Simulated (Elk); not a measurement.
**Which kernel shows the exciton? All-electron spectra of MgSe (Fm-3m)**

Can a cheap TDDFT kernel stand in for the Bethe-Salpeter equation in MgSe (Fm-3m)?

Method: PBE with a scissors shift, linear response and BSE, all-electron APW+lo, in Elk 11.2.3 (patched build).

The database entry behind the starting cell differs from later determinations by our own check (0.1 to 0.3 % short, probably kX units), so it need not match the best structure at ambient conditions.

## (1) Set-up

The structure is cubic, space group Fm-3m (No. 225). Conventional cell: a = 5.451 Å, b = 5.451 Å, c = 5.451 Å, α = 90.00°, β = 90.00°, γ = 90.00°. Nearest to Mg lie 6 Se at 2.73 Å. Nearest to Se lie 6 Mg at 2.73 Å. Farther neighbours and most contacts between anions are not listed.

The cell and positions come from the Crystallography Open Database and are kept as given unless a step says otherwise.

## (2) Ground state

The input, elk.in:

```
tasks
  0

xctype
  20

rgkmax
  8.5

gmaxvr
  18.0

lmaxapw
  10

lmaxo
  8

nxlo
  2

lorbcnd
  .true.

autolinengy
  .true.

tshift
  .false.

ngridk
  6 6 6

swidth
  0.0005

maxscl
  80

sppath
  './'

avec
  -0.0000000000 5.1504485527 5.1504485527
  5.1504485527 -0.0000000000 5.1504485527
  5.1504485527 5.1504485527 -0.0000000000

atoms
  2
  'Mg.in'
  1
  0.0000000000 0.0000000000 0.0000000000
  'Se.in'
  1
  0.5000000000 0.5000000000 0.5000000000
```

Run with:

```console
$ OMP_NUM_THREADS=4 elk > log
```

Numbers of over 12 decimals in the logs are rounded to 6 here.

Output:

```text
┌─────────────────────────┐
│ Elk code version 11.2.3 │
└─────────────────────────┘

All units are atomic (Hartree, Bohr, etc.)

┌─────────────────────────────────────────────────┐
│ Ground-state run starting from atomic densities │
└─────────────────────────────────────────────────┘

Lattice vectors :
  -0.000000000       5.150448553       5.150448553
   5.150448553      -0.000000000       5.150448553
   5.150448553       5.150448553      -0.000000000

Reciprocal lattice vectors :
 -0.6099648645      0.6099648645      0.6099648645
  0.6099648645     -0.6099648645      0.6099648645
  0.6099648645      0.6099648645     -0.6099648645

Unit cell volume      :    273.2531367
Brillouin zone volume :   0.9077671220

Muffin-tin inner radius fraction :   0.1000000000E-01

Nuclei treated as point charges

Species : 1 (Mg)
 parameters loaded from : Mg.in
 name : magnesium
 nuclear charge    :   -12.00000000
 electronic charge :    12.00000000
 atomic mass :    44305.30466
 muffin-tin radius :    2.200000000
 number of radial points in muffin-tin :    793
 inner part over the whole radius :   0.9941530515E-02
 number on inner part of muffin-tin    :    552
 approximate nuclear radius :   0.5710277704E-04
 number of mesh points to nuclear radius :    241
 atomic positions (lattice), magnetic fields (Cartesian) :
  1 :   0.00000000  0.00000000  0.00000000    0.00000000  0.00000000  0.00000000

Species : 2 (Se)
 parameters loaded from : Se.in
 name : selenium
 nuclear charge    :   -34.00000000
 electronic charge :    34.00000000
 atomic mass :    143935.2749
 muffin-tin radius :    2.400000000
 number of radial points in muffin-tin :    993
 inner part over the whole radius :   0.9976188588E-02
 number on inner part of muffin-tin    :    703
 approximate nuclear radius :   0.7785908700E-04
 number of mesh points to nuclear radius :    342
 atomic positions (lattice), magnetic fields (Cartesian) :
  1 :   0.50000000  0.50000000  0.50000000    0.00000000  0.00000000  0.00000000

Total number of atoms per unit cell :    2
Total muffin-tin volume :    102.5080739
 ratio of muffin-tin to unit cell volume :   0.3751396055

Spin treatment :
 spin-unpolarised

Number of Bravais lattice symmetries :   48
Number of crystal symmetries         :   48
Crystal has inversion symmetry
Real symmetric eigensolver will be used

k-point grid :      6     6     6
k-point offset :    0.000000000       0.000000000       0.000000000
k-point set is reduced with full crystal symmetry group
Total number of k-points :       16

Muffin-tin radius times maximum |G+k| :    8.500000000
 using average radius
Maximum |G+k| for APW functions       :    3.695652174
Maximum (1/2)|G+k|²                   :    6.828922495
Maximum |G| for potential and density :    18.00000000
Constant for pseudocharge density :   11
 order of it for each species :   18  18
[...]
└─────────────────┘

Energies :
 Fermi                       :     0.56919376330186E-01
 sum of occupied eigenvalues :     -1516.5033531130
 electron kinetic            :      2689.5954145889
 core electron kinetic       :      2415.2928842738
 Coulomb                     :     -5215.9935831498
 Coulomb potential           :     -4063.7417369767
 nuclear-nuclear             :     -332.47311667598
 electron-nuclear            :     -5709.2623978400
 Hartree                     :      825.74193136615
 Madelung                    :     -3184.1227146614
 xc potential                :     -142.35703072522
 exchange                    :     -102.50787962939
 correlation                 :     -2.124729
 electron entropic           :    -0.10208529063251E-11
 total energy                :     -2631.0307767123

Difference between fixed linearisation and Fermi energies (dlefe) :  -0.1001448160

Density of states at Fermi energy :   0.1998976841E-06
 (states/Hartree/unit cell)

Estimated indirect band gap :   0.8868953946E-01
 from k-point 1 to k-point 13
Estimated direct band gap   :   0.1096827327
 at k-point 1

Charges :
 core                        :    20.00000000
 valence                     :    26.00000000
 interstitial                :    2.857390401
 muffin-tins (core leakage)
  species : 1 (Mg)
   atom 1                    :    10.38132618     ( -0.9828258385E-07)
  species : 2 (Se)
   atom 1                    :    32.76128342     (  0.5821876685E-04)
 total in muffin-tins        :    43.14260960
 total calculated charge     :    45.99993044
 total charge                :    46.00000000
 error                       :   0.6955564520E-04

[... loops left out ...]

┌──────────────────┐
│ Loop number : 15 │
└──────────────────┘

Energies :
 Fermi                       :     0.176290
 sum of occupied eigenvalues :     -1511.0909224959
 electron kinetic            :      2688.9710085982
 core electron kinetic       :      2414.9979836794
 Coulomb                     :     -5215.0615633379
 Coulomb potential           :     -4064.1573510757
 nuclear-nuclear             :     -332.47311667598
 electron-nuclear            :     -5706.8397282343
 Hartree                     :      824.25128157238
 Madelung                    :     -3182.9828878000
 xc potential                :     -135.90458001829
 exchange                    :     -102.44631655008
 correlation                 :     -2.125901
 electron entropic           :    -0.10216339106463E-11
 total energy                :     -2630.6627720071

Difference between fixed linearisation and Fermi energies (dlefe) :  -0.1077774467

Density of states at Fermi energy :   0.1998973570E-06
 (states/Hartree/unit cell)

Estimated indirect band gap :   0.6672752010E-01
 from k-point 1 to k-point 13
Estimated direct band gap   :   0.9566233383E-01
 at k-point 1

Charges :
 core                        :    20.00000000
 valence                     :    26.00000000
 interstitial                :    2.926461446
 muffin-tins (core leakage)
  species : 1 (Mg)
   atom 1                    :    10.42910486     ( -0.9828258740E-07)
  species : 2 (Se)
   atom 1                    :    32.64443369     (  0.5895287791E-04)
 total in muffin-tins        :    43.07353855
 total calculated charge     :    45.99993129
 total charge                :    46.00000000
 error                       :   0.6871341234E-04

┌──────────────────────────────┐
│ Self-consistent loop stopped │
└──────────────────────────────┘

Wrote STATE.OUT
```

Wall time 7.3 s (4 threads of Arm Neoverse V2, shared host); peak memory 0.16 GiB; 20 s of CPU time.

Gap 1.82 eV, least direct gap 2.60 eV on this mesh.

## (3) TB09 potential

The TB09 potential is fitted to give wider gaps than a GGA at the cost of a density functional; the difference of the two least direct gaps sets the scissors shift.

elk.in, as its differences from that of step 2:

```diff
@@ -4,3 +4,3 @@
 xctype
-  20
+  100 208 12
 
@@ -18,9 +18,3 @@
 
-nxlo
-  2
-
 lorbcnd
-  .true.
-
-autolinengy
   .true.
@@ -37,3 +31,12 @@
 maxscl
-  80
+  35
+
+mixtype
+  3
+
+epspot
+  1.e-5
+
+epsengy
+  1.0
```

Run with:

```console
$ OMP_NUM_THREADS=4 elk > log
```

Output:

```text
┌─────────────────────────┐
│ Elk code version 11.2.3 │
└─────────────────────────┘

All units are atomic (Hartree, Bohr, etc.)

┌─────────────────────────────────────────────────┐
│ Ground-state run starting from atomic densities │
└─────────────────────────────────────────────────┘

Lattice vectors :
  -0.000000000       5.150448553       5.150448553
   5.150448553      -0.000000000       5.150448553
   5.150448553       5.150448553      -0.000000000

Reciprocal lattice vectors :
 -0.6099648645      0.6099648645      0.6099648645
[...]
valence                     :    26.00000000
 interstitial                :    2.895341369
 muffin-tins (core leakage)
  species : 1 (Mg)
   atom 1                    :    10.36037653     ( -0.9828258873E-07)
  species : 2 (Se)
   atom 1                    :    32.74428210     (  0.5414415925E-04)
 total in muffin-tins        :    43.10465863
 total calculated charge     :    45.99993348
 total charge                :    46.00000000
 error                       :   0.6652022182E-04

Tran-Blaha '09 constant c :    1.216138814

┌──────────────────────────────┐
│ Self-consistent loop stopped │
└──────────────────────────────┘

Wrote STATE.OUT
[key lines of the parts left out:]
total energy                :     -2525.8893338784
```

Run time: 30 s. Hardware: 4 threads; peak memory 0.19 GiB.

Gap 2.90 eV, least direct gap 3.95 eV on this mesh. The potential's own target was not met, but the gap had settled. The shift taken is 1.350 eV.

## (4) Shifted mesh for spectra

Spectra converge faster on a mesh shifted off the symmetry points, so the states are solved again there.

elk.in, as its differences from that of step 3:

```diff
@@ -4,3 +4,3 @@
 xctype
-  100 208 12
+  20
 
@@ -18,3 +18,9 @@
 
+nxlo
+  2
+
 lorbcnd
+  .true.
+
+autolinengy
   .true.
@@ -25,3 +31,3 @@
 ngridk
-  6 6 6
+  4 4 4
 
@@ -31,12 +37,9 @@
 maxscl
-  35
+  80
 
-mixtype
-  3
+vkloff
+  0.05 0.15 0.25
 
-epspot
-  1.e-5
-
-epsengy
-  1.0
+nempty
+  10
```

Run with:

```console
$ OMP_NUM_THREADS=4 elk > log
```

Output:

```text
┌─────────────────────────┐
│ Elk code version 11.2.3 │
└─────────────────────────┘

All units are atomic (Hartree, Bohr, etc.)

┌─────────────────────────────────────────────────┐
│ Ground-state run starting from atomic densities │
└─────────────────────────────────────────────────┘

Lattice vectors :
  -0.000000000       5.150448553       5.150448553
   5.150448553      -0.000000000       5.150448553
   5.150448553       5.150448553      -0.000000000

Reciprocal lattice vectors :
 -0.6099648645      0.6099648645      0.6099648645
[...]
Charges :
 core                        :    20.00000000
 valence                     :    26.00000000
 interstitial                :    2.922400242
 muffin-tins (core leakage)
  species : 1 (Mg)
   atom 1                    :    10.42744285     ( -0.9828258829E-07)
  species : 2 (Se)
   atom 1                    :    32.65015691     (  0.5898918930E-04)
 total in muffin-tins        :    43.07759976
 total calculated charge     :    45.99993115
 total charge                :    46.00000000
 error                       :   0.6884916987E-04

┌──────────────────────────────┐
│ Self-consistent loop stopped │
└──────────────────────────────┘

Wrote STATE.OUT
[key lines of the parts left out:]
total energy                :     -2630.6615033325
```

Elapsed: 18 s, on 4 threads; peak memory 0.18 GiB; 62 s of CPU time.

Gap 1.94 eV, least direct gap 2.91 eV on this mesh.

## (5) Independent particles

The simplest spectrum: a sum over transitions, no local fields.

elk.in, as its differences from that of step 4:

```diff
@@ -1,3 +1,4 @@
 tasks
-  0
+  120
+  121
 
@@ -33,8 +34,2 @@
 
-swidth
-  0.0005
-
-maxscl
-  80
-
 vkloff
@@ -44,2 +39,20 @@
   10
+
+swidth
+  0.00551
+
+scissor
+  0.04963
+
+gmaxrf
+  2.5
+
+wplot
+  259 100 0
+  0.0 0.4760
+
+optcomp
+  1 1
+  2 2
+  3 3
```

Run with:

```console
$ OMP_NUM_THREADS=4 elk > log
```

Output:

```text
┌─────────────────────────────────┐
│ Elk code version 11.2.3 started │
└─────────────────────────────────┘

Info(readinput): the functional depends on the density's gradient
 muffin-tin radial points multiplied by    2.00000
 (not where nrmtscf is given)

┌────────────────────┐
│ Current task : 120 │
└────────────────────┘

Info(genpmat): 1 of 64 k-points
Info(genpmat): 4 of 64 k-points
[... further progress lines ...]

Info(writepmat):
 momentum matrix elements written to file PMAT.OUT

┌────────────────────┐
│ Current task : 121 │
└────────────────────┘
Info(dielectric): 1 of 64 k-points
Info(dielectric): 2 of 64 k-points
[... further progress lines ...]

Info(dielectric):
 dielectric tensor written to EPSILON_ij.OUT
 optical conductivity written to SIGMA_ij.OUT
 for components
  i = 1, j = 1
  i = 2, j = 2
  i = 3, j = 3

┌──────────────────┐
│ Elk code stopped │
└──────────────────┘
```

It took 1.5 s on 4 threads; peak memory 0.12 GiB.

ε(0) = 6.78, tallest peak 26.2 at 6.00 eV.

## (6) RPA with local fields

Local fields come in through the Hartree kernel.

elk.in, as its differences from that of step 5:

```diff
@@ -1,4 +1,3 @@
 tasks
-  120
-  121
+  320
 
@@ -47,3 +46,3 @@
 gmaxrf
-  2.5
+  1.5
 
@@ -57,2 +56,5 @@
   3 3
+
+fxctype
+  1
```

Run with:

```console
$ OMP_NUM_THREADS=4 elk > log
```

Output:

```text
┌─────────────────────────────────┐
│ Elk code version 11.2.3 started │
└─────────────────────────────────┘

Info(readinput): the functional depends on the density's gradient
 muffin-tin radial points multiplied by    2.00000
 (not where nrmtscf is given)

┌────────────────────┐
│ Current task : 320 │
└────────────────────┘
Info(tddftlr): 1 of 64 k-points
Info(tddftlr): 2 of 64 k-points
[... further progress lines ...]

Info(tddftlr):
 Dielectric tensor written to EPSILON_TDDFT_ij.OUT
 Inverse written to EPSINV_TDDFT_ij.OUT
 Macroscopic part written to EPSM_TDDFT_ij.OUT
 for components
  i = 1, j = 1
  i = 2, j = 2
  i = 3, j = 3

 Faraday angle parameters Δδ and Δβ written to FARADAY.OUT
 MOKE Kerr angle written to KERR_TDDFT.OUT
 Magnetic linear dichroism (MLD) spectrum written to MLD.OUT

 Note that the q-vector is zero and therefore the head of the
 tensor is a 3 × 3 matrix and the wings are 3 × ngrf matrices

┌──────────────────┐
│ Elk code stopped │
└──────────────────┘
```

The job ended after 4.3 s (4 threads; peak memory 0.12 GiB; 16 s of CPU time).

ε(0) = 6.05, tallest peak 21.8 at 6.00 eV.

## (7) Bootstrap kernel

The bootstrap kernel is long-ranged and tied to the screening, and can bind an exciton.

elk.in, as its differences from that of step 6:

```diff
@@ -58,3 +58,3 @@
 fxctype
-  1
+  210
```

Run with:

```console
$ OMP_NUM_THREADS=4 elk > log
```

Output:

```text
┌─────────────────────────────────┐
│ Elk code version 11.2.3 started │
└─────────────────────────────────┘

Info(readinput): the functional depends on the density's gradient
 muffin-tin radial points multiplied by    2.00000
 (not where nrmtscf is given)

┌────────────────────┐
│ Current task : 320 │
└────────────────────┘
Info(tddftlr): 1 of 64 k-points
Info(tddftlr): 2 of 64 k-points
[... further progress lines ...]
Info(tddftlr): done 10 bootstrap iterations
 head of matrix v⁻¹⸍² f_xc v⁻¹⸍² :   0.1269975797
  multiplied by -4π gives α :   -1.595898654

Info(tddftlr):
 Dielectric tensor written to EPSILON_TDDFT_ij.OUT
 Inverse written to EPSINV_TDDFT_ij.OUT
 Macroscopic part written to EPSM_TDDFT_ij.OUT
 for components
  i = 1, j = 1
  i = 2, j = 2
  i = 3, j = 3

 Faraday angle parameters Δδ and Δβ written to FARADAY.OUT
 MOKE Kerr angle written to KERR_TDDFT.OUT
 Magnetic linear dichroism (MLD) spectrum written to MLD.OUT

 Note that the q-vector is zero and therefore the head of the
 tensor is a 3 × 3 matrix and the wings are 3 × ngrf matrices

┌──────────────────┐
│ Elk code stopped │
└──────────────────┘
```

Run time: 4.4 s. Hardware: 4 threads; peak memory 0.12 GiB; 16 s of CPU time.

ε(0) = 6.70, tallest peak 29.9 at 5.80 eV.

## (8) Adiabatic LDA kernel

A local kernel lacks the 1/q² term that binds excitons in a solid.

elk.in, as its differences from that of step 7:

```diff
@@ -58,3 +58,3 @@
 fxctype
-  210
+  3
```

Run with:

```console
$ OMP_NUM_THREADS=4 elk > log
```

Output:

```text
┌─────────────────────────────────┐
│ Elk code version 11.2.3 started │
└─────────────────────────────────┘

Info(readinput): the functional depends on the density's gradient
 muffin-tin radial points multiplied by    2.00000
 (not where nrmtscf is given)

┌────────────────────┐
│ Current task : 320 │
└────────────────────┘
Info(tddftlr): 1 of 64 k-points
Info(tddftlr): 2 of 64 k-points
[... further progress lines ...]

Info(tddftlr):
 Dielectric tensor written to EPSILON_TDDFT_ij.OUT
 Inverse written to EPSINV_TDDFT_ij.OUT
 Macroscopic part written to EPSM_TDDFT_ij.OUT
 for components
  i = 1, j = 1
  i = 2, j = 2
  i = 3, j = 3

 Faraday angle parameters Δδ and Δβ written to FARADAY.OUT
 MOKE Kerr angle written to KERR_TDDFT.OUT
 Magnetic linear dichroism (MLD) spectrum written to MLD.OUT

 Note that the q-vector is zero and therefore the head of the
 tensor is a 3 × 3 matrix and the wings are 3 × ngrf matrices

┌──────────────────┐
│ Elk code stopped │
└──────────────────┘
```

Elapsed: 5.5 s, on 4 threads; peak memory 0.12 GiB.

ε(0) = 6.19, tallest peak 22.5 at 6.00 eV.

## (9) Inverse dielectric matrix

The static inverse dielectric matrix screens the electron-hole attraction in the next steps.

elk.in, as its differences from that of step 8:

```diff
@@ -1,3 +1,3 @@
 tasks
-  320
+  180
 
@@ -46,3 +46,3 @@
 gmaxrf
-  1.5
+  2.5
 
@@ -56,5 +56,2 @@
   3 3
-
-fxctype
-  3
```

Run with:

```console
$ OMP_NUM_THREADS=4 elk > log
```

Output:

```text
┌─────────────────────────────────┐
│ Elk code version 11.2.3 started │
└─────────────────────────────────┘

Info(readinput): the functional depends on the density's gradient
 muffin-tin radial points multiplied by    2.00000
 (not where nrmtscf is given)

┌────────────────────┐
│ Current task : 180 │
└────────────────────┘

Info(epsinv): 1 of 8 q-points
Info(epsinv): 2 of 8 q-points
[... further progress lines ...]

Info(writeepsinv):
 inverse RPA dielectric function, ϵ⁻¹(G,G',q,w), written to EPSINV.OUT

┌──────────────────┐
│ Elk code stopped │
└──────────────────┘
```

It took 51 s on 4 threads; peak memory 0.12 GiB.

## (10) BSE

Light makes an electron and a hole together. The Bethe-Salpeter equation adds their screened attraction and their exchange, in a window of bands around the gap.

elk.in, as its differences from that of step 9:

```diff
@@ -1,3 +1,5 @@
 tasks
-  180
+  185
+  186
+  187
 
@@ -57,2 +59,8 @@
 
+nvbse
+  3
+
+ncbse
+  3
+
 sppath
```

Run with:

```console
$ OMP_NUM_THREADS=4 elk > log
```

Output:

```text
┌─────────────────────────────────┐
│ Elk code version 11.2.3 started │
└─────────────────────────────────┘

Info(readinput): the functional depends on the density's gradient
 muffin-tin radial points multiplied by    2.00000
 (not where nrmtscf is given)

┌────────────────────┐
│ Current task : 185 │
└────────────────────┘

Info(writehmlbse): setting up BSE Hamiltonian matrix
Info(hmlxbse): 1 of 64 k-points
Info(hmlxbse): 2 of 64 k-points
[... further progress lines ...]

Info(writehmlbse): BSE Hamiltonian matrix written to HMLBSE.OUT

┌────────────────────┐
│ Current task : 186 │
└────────────────────┘
Info(writeevbse): diagonalising the BSE Hamiltonian matrix

Info(writeevbse):
 BSE eigenvectors and eigenvalues written to EVBSE.OUT
 BSE eigenvalues written to EIGVAL_BSE.OUT

┌────────────────────┐
│ Current task : 187 │
└────────────────────┘

Info(dielectric_bse):
 dielectric tensor written to EPSILON_BSE_ij.OUT
 for components
  i = 1, j = 1
  i = 2, j = 2
  i = 3, j = 3

┌──────────────────┐
│ Elk code stopped │
└──────────────────┘
```

Elapsed: 32 s, on 4 threads; peak memory 0.15 GiB; 2.3 min of CPU time.

ε(0) = 7.26, tallest peak 32.2 at 5.20 eV; lowest state 3.815 eV.

The ε₂, BSE has structure finer than the step of the table below, so its rows give means over 0.5 eV, whole bins alone (the curve runs from 0 to 12.9 eV). Peaks (eV: height): 3.85: 9.13, 5.20: 32.2.

Broadening 0.15 eV; scissors 1.35 eV from TB09; shifted mesh; transition window only; mean of xx, yy and zz. Limits: finite bands, cutoff and mesh; coarse k mesh; exciton not shown settled in the k mesh. Table of ε₂, BSE by photon energy; means over each step:

| photon energy (eV) | ε₂, BSE |
| --- | --- |
| 0.5 | 0.0338 |
| 1.0 | 0.0722 |
| 1.5 | 0.122 |
| 2.0 | 0.195 |
| 2.5 | 0.325 |
| 3.0 | 0.641 |
| 3.5 | 2.69 |
| 4.0 | 6.76 |
| 4.5 | 8.24 |
| 5.0 | 19.5 |
| 5.5 | 20.3 |
| 6.0 | 10.9 |
| 6.5 | 6.88 |
| 7.0 | 6.47 |
| 7.5 | 5.28 |
| 8.0 | 5.66 |
| 8.5 | 5.66 |
| 9.0 | 3.30 |
| 9.5 | 1.96 |
| 10.0 | 2.00 |
| 10.5 | 1.47 |
| 11.0 | 1.38 |
| 11.5 | 0.893 |
| 12.0 | 0.577 |
| 12.5 | 0.275 |

(Continued in part 2 of 2.)

[Paths, hosts, dates, memory and timing lines, banners, echoed tables and standing remarks are left out of the program output.]

[Logs are printed without paths, hosts, clocks, repeated set-up lines and the standing remarks that a program may print on its own settings, such as how far it seeks lower states.]

[Runs of the session that timed out or met a known fault of the program may be left out.]

[Hosts, paths, dates, database ids (printed as entryN), source tags and the programs' standing remarks are cut or masked in the printed files.]
